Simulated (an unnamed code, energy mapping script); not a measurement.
**CrP2S7 monolayer: energy mapping under PBEsol**

Aim: the exchange couplings of CrP2S7 monolayer from the energies of a few collinear orders, and the ordering temperature that they give.

Program: the unnamed code. Level of theory: PBEsol; plane waves, collinear spin, no spin–orbit coupling. Results are calculated unless marked as measured.

This is a report of a sequence of runs, with most program output left out.

In doubt: warnings of the run leave room for a lower electronic state (steps 3, 5), so energies may not be the lowest and differences between runs may mislead.

**1. The structure**

The cell holds 10 atoms: 1 Cr, 7 S and 2 P. Its edges and angles: a = 6.393 Å, b = 6.393 Å, c = 18.520 Å, α = 90.0°, β = 90.0°, γ = 95.7°. It derives from CrP2S7. one layer cut from the bulk crystal, unrelaxed, 15 A of vacuum. Vacuum lies along c.

Structure file:

```cif
data_structure
_symmetry_space_group_name_H-M 'P 1'
_symmetry_Int_Tables_number 1
_cell_length_a 6.3928
_cell_length_b 6.3928
_cell_length_c 18.5200
_cell_angle_alpha 90.000
_cell_angle_beta 90.000
_cell_angle_gamma 95.749
_cell_volume 753.07
loop_
_atom_site_label
_atom_site_type_symbol
_atom_site_fract_x
_atom_site_fract_y
_atom_site_fract_z
_atom_site_occupancy
Cr1 Cr 0.50689 0.49311 0.50000 1
S2 S 0.50515 0.16436 0.55954 1
S3 S 0.20953 0.54799 0.57663 1
S4 S 0.34375 0.28963 0.40497 1
S5 S 0.71037 0.65625 0.59503 1
S6 S 0.45201 0.79047 0.42337 1
S7 S 0.83564 0.49485 0.44046 1
P8 P 0.96250 0.66089 0.52683 1
S9 S 0.01556 0.98444 0.50000 1
P10 P 0.33911 0.03750 0.47317 1
```

The cell comes from a database of computed structures, and need not be the one that the compound takes in experiment.

A plain semilocal functional is the cheapest rung. It tends to spread open shells too far.

**2. Parallel start in cell A (20 atoms)**

Each cell gets its own parallel run on the same mesh, so that most of the mesh error cancels in the differences.

Contents of input.yaml:

```yaml
crystal:
  lattice:
    - [6.392835054, 5.0e-09, 0.0]
    - [-1.280826, 12.721353892, 0.0]
    - [0.0, 0.0, 18.519958]
  atoms:
    - { symbol: Cr, position: [0.506891, 0.2465545, 0.5], spin: 3.0 }
    - { symbol: Cr, position: [0.506891, 0.7465545, 0.5], spin: 3.0 }
    - { symbol: S, position: [0.505147, 0.082182, 0.559537] }
    - { symbol: S, position: [0.505147, 0.582182, 0.559537] }
    - { symbol: S, position: [0.209527, 0.2739945, 0.576631] }
    - { symbol: S, position: [0.209527, 0.7739945, 0.576631] }
    - { symbol: S, position: [0.343746, 0.1448135, 0.404969] }
    - { symbol: S, position: [0.343746, 0.6448135, 0.404969] }
    - { symbol: S, position: [0.710373, 0.328127, 0.595031] }
    - { symbol: S, position: [0.710373, 0.828127, 0.595031] }
    - { symbol: S, position: [0.452011, 0.3952365, 0.423369] }
    - { symbol: S, position: [0.452011, 0.8952365, 0.423369] }
    - { symbol: S, position: [0.835636, 0.2474265, 0.440463] }
    - { symbol: S, position: [0.835636, 0.7474265, 0.440463] }
    - { symbol: P, position: [0.962503, 0.3304445, 0.52683] }
    - { symbol: P, position: [0.962503, 0.8304445, 0.52683] }
    - { symbol: S, position: [0.015556, 0.492222, 0.5] }
    - { symbol: S, position: [0.015556, 0.992222, 0.5] }
    - { symbol: P, position: [0.339111, 0.0187485, 0.47317] }
    - { symbol: P, position: [0.339111, 0.5187485, 0.47317] }
magnetization:
  spin_polarized: true
kpoints:
  mp_grid: { grid: [6, 3, 1] }
hamiltonian:
  xc: pbesol
scf:
  occupations: { method: fermi_dirac, width: 0.05 }
output:
  eigenvalues: true
```

Launch:

```bash
$ dft run input.yaml --threads 4 --pin off --max-ram 8192MiB --backend cpu --events-out ev --progress --plain --runs-dir out
```

Run time: 2 min. Hardware: 4 threads of Arm Neoverse V1, shared host; peak memory 3.7 GiB.

Spin moment in the sphere by atom:

| atom | spin moment in the sphere (μB) |
| --- | --- |
| Cr1 | 2.09 |
| Cr2 | 2.09 |
| S3 | -0.05 |
| S4 | -0.05 |
| S5 | -0.03 |
| S6 | -0.03 |
| S7 | -0.03 |
| S8 | -0.03 |
| S9 | -0.03 |
| S10 | -0.03 |
| S11 | -0.03 |
| S12 | -0.03 |
| S13 | -0.05 |
| S14 | -0.05 |
| P15 | 0.01 |
| P16 | 0.01 |
| S17 | -0.01 |
| S18 | -0.01 |
| P19 | 0.01 |
| P20 | 0.01 |

The run ends ferromagnetic.

**3. Compensated +− start in cell A (20 atoms)**

This order reverses 2 of the 4 neighbours at 6.39 Å, counted for an average magnetic atom.

input.yaml, as its differences from that of step 2:

```diff
@@ -7,3 +7,3 @@
     - { symbol: Cr, position: [0.506891, 0.2465545, 0.5], spin: 3.0 }
-    - { symbol: Cr, position: [0.506891, 0.7465545, 0.5], spin: 3.0 }
+    - { symbol: Cr, position: [0.506891, 0.7465545, 0.5], spin: -3.0 }
     - { symbol: S, position: [0.505147, 0.082182, 0.559537] }
```

The job ended after 64 s (4 threads; peak memory 3.6 GiB; 4.2 min of CPU time).

Spin moment in the sphere by atom:

| atom | spin moment in the sphere (μB) |
| --- | --- |
| Cr1 | 2.06 |
| Cr2 | -2.06 |
| S3 | -0.03 |
| S4 | 0.03 |
| S5 | -0.04 |
| S6 | 0.04 |
| S7 | -0.02 |
| S8 | 0.02 |
| S9 | -0.02 |
| S10 | 0.02 |
| S11 | -0.02 |
| S12 | 0.02 |
| S13 | -0.06 |
| S14 | 0.06 |
| P15 | 0.01 |
| P16 | -0.01 |
| S17 | 0.00 |
| S18 | 0.00 |
| P19 | 0.00 |
| P20 | 0.00 |

The run ends antiferromagnetic, 28.43 meV a magnetic atom above the parallel order of its cell (energies taken at zero occupation width, not the printed F).

**4. Parallel start in cell B (20 atoms)**

The parallel order again, as the reference for this cell.

This run holds the same structure in another cell (a 6.393 → 8.576 Å, γ 95.7 → 47.9°).

Contents of input.yaml:

```yaml
crystal:
  lattice:
    - [5.752422054, 6.360676951, 0.0]
    - [-1.280826, 12.721353892, 0.0]
    - [0.0, 0.0, 18.519958]
  atoms:
    - { symbol: Cr, position: [0.506891, 0.993109, 0.5], spin: 3.0 }
    - { symbol: Cr, position: [0.506891, 0.493109, 0.5], spin: 3.0 }
    - { symbol: S, position: [0.505147, 0.8296085, 0.559537] }
    - { symbol: S, position: [0.505147, 0.3296085, 0.559537] }
    - { symbol: S, position: [0.209527, 0.169231, 0.576631] }
    - { symbol: S, position: [0.209527, 0.669231, 0.576631] }
    - { symbol: S, position: [0.343746, 0.9729405, 0.404969] }
    - { symbol: S, position: [0.343746, 0.4729405, 0.404969] }
    - { symbol: S, position: [0.710373, 0.9729405, 0.595031] }
    - { symbol: S, position: [0.710373, 0.4729405, 0.595031] }
    - { symbol: S, position: [0.452011, 0.169231, 0.423369] }
    - { symbol: S, position: [0.452011, 0.669231, 0.423369] }
    - { symbol: S, position: [0.835636, 0.8296085, 0.440463] }
    - { symbol: S, position: [0.835636, 0.3296085, 0.440463] }
    - { symbol: P, position: [0.962503, 0.849193, 0.52683] }
    - { symbol: P, position: [0.962503, 0.349193, 0.52683] }
    - { symbol: S, position: [0.015556, 0.484444, 0.5] }
    - { symbol: S, position: [0.015556, 0.984444, 0.5] }
    - { symbol: P, position: [0.339111, 0.849193, 0.47317] }
    - { symbol: P, position: [0.339111, 0.349193, 0.47317] }
magnetization:
  spin_polarized: true
kpoints:
  mp_grid: { grid: [8, 4, 1] }
hamiltonian:
  xc: pbesol
scf:
  occupations: { method: fermi_dirac, width: 0.05 }
output:
  eigenvalues: true
```

Run time: 2.2 min. Hardware: 4 threads; peak memory 4.2 GiB; 8.7 min of CPU time.

The run ends ferromagnetic. For each magnetic atom its energy differs from the parallel run of the first cell by -0.10 meV, an error that one common reference would have brought in.

**5. Order 4: compensated +−, cell B of 20 atoms**

This order reverses 4 of the 4 neighbours at 6.39 Å, counted for an average magnetic atom.

input.yaml, as its differences from that of step 4:

```diff
@@ -7,3 +7,3 @@
     - { symbol: Cr, position: [0.506891, 0.993109, 0.5], spin: 3.0 }
-    - { symbol: Cr, position: [0.506891, 0.493109, 0.5], spin: 3.0 }
+    - { symbol: Cr, position: [0.506891, 0.493109, 0.5], spin: -3.0 }
     - { symbol: S, position: [0.505147, 0.8296085, 0.559537] }
```

The job ended after 80 s (4 threads; peak memory 4 GiB).

The run ends antiferromagnetic, 67.83 meV a magnetic atom above the parallel order of its cell (energies taken at zero occupation width, not the printed F).

**6. From energies to couplings**

Each energy difference is a sum of couplings weighted by the pairs that the order reverses. A few near shells are fitted to the differences by least squares. Energies are those extrapolated to zero occupation width, not the free energies F.

Energies from the parallel order of the same cell:

| order | atoms | energy (meV a magnetic atom) | moments (μB) | moments kept as typed | opposed neighbours at 6.39 Å |
| --- | --- | --- | --- | --- | --- |
| parallel in cell A | 20 | 0.00 | 2.09 | yes | 0 |
| compensated +− in cell A | 20 | 28.43 | 2.06 | yes | 2 |
| parallel in cell B | 20 | 0.00 | 2.09 | yes | 0 |
| compensated +− in cell B | 20 | 67.83 | 2.05 | yes | 4 |

The Heisenberg fit (each pair counts twice, positive J is ferromagnetic):

| pair | distance (Å) | neighbours | J (meV) |
| --- | --- | --- | --- |
| Cr–Cr | 6.39 | 4 | 8.20 |

Adding the shell at 8.58 Å gives 8.5 and -1.4 meV, an exact solve that tests nothing.

**7. Comparison**

The first set of orders, under PBE+U (3.5 eV), took 46 min of CPU time summed over its finished orders (seed run apart), these 25 min.

| quantity | this set | first set |
| --- | --- | --- |
| J at 6.39 Å, meV | 8.20 | 9.92 |

The coupling that led in the first set goes from 9.92 to 8.20 meV.

**8. What came out**

| Quantity | Value |
| --- | --- |
| lowest order tried | parallel |
| largest fitted value, Cr–Cr at 6.39 Å | 8.20 meV |

In words: Of the orders tried, CrP2S7 monolayer prefers parallel moments under PBEsol. Orders that were not tried, spirals among them, may lie lower. The coupling at 6.39 Å is 0.83 times that of the first set, at 0.55 times the CPU time. The one fitted coupling is the Cr–Cr pair at 6.39 Å, ferromagnetic at 8.2 meV. It also takes up the part of reversed shells that are not fitted, so neither its size nor its rank as a single path is established. The orders also reverse pairs at 8.58 and 9.48 Å, which are not fitted, so the fitted values hold their part too. No fitted order reverses the pairs at 12.79 Å, so their coupling is unknown and is set to zero in the model. With 2 differences for 1 couplings the fit misses by 4.4 meV at most, which is not small: farther shells, terms beyond the Heisenberg form or the mesh can cause that. In the fitted orders moments change by up to 1.7 % against the parallel run of the same cell, so their size stays put.

[Logs and program files are shortened in this print: banners, set-up blocks, solver, clock and traceback lines can be left out without a mark of their own.]

[Logs are printed without paths, hosts, clocks, repeated set-up lines and the standing remarks that a program may print on its own settings, such as how far it seeks lower states.]

[Hosts, paths, dates, database ids (printed as entryN), source tags and the programs' standing remarks are cut or masked in the printed files.]

[Where a cell is said to come from a database of computed structures, the database is the Materials Project.]
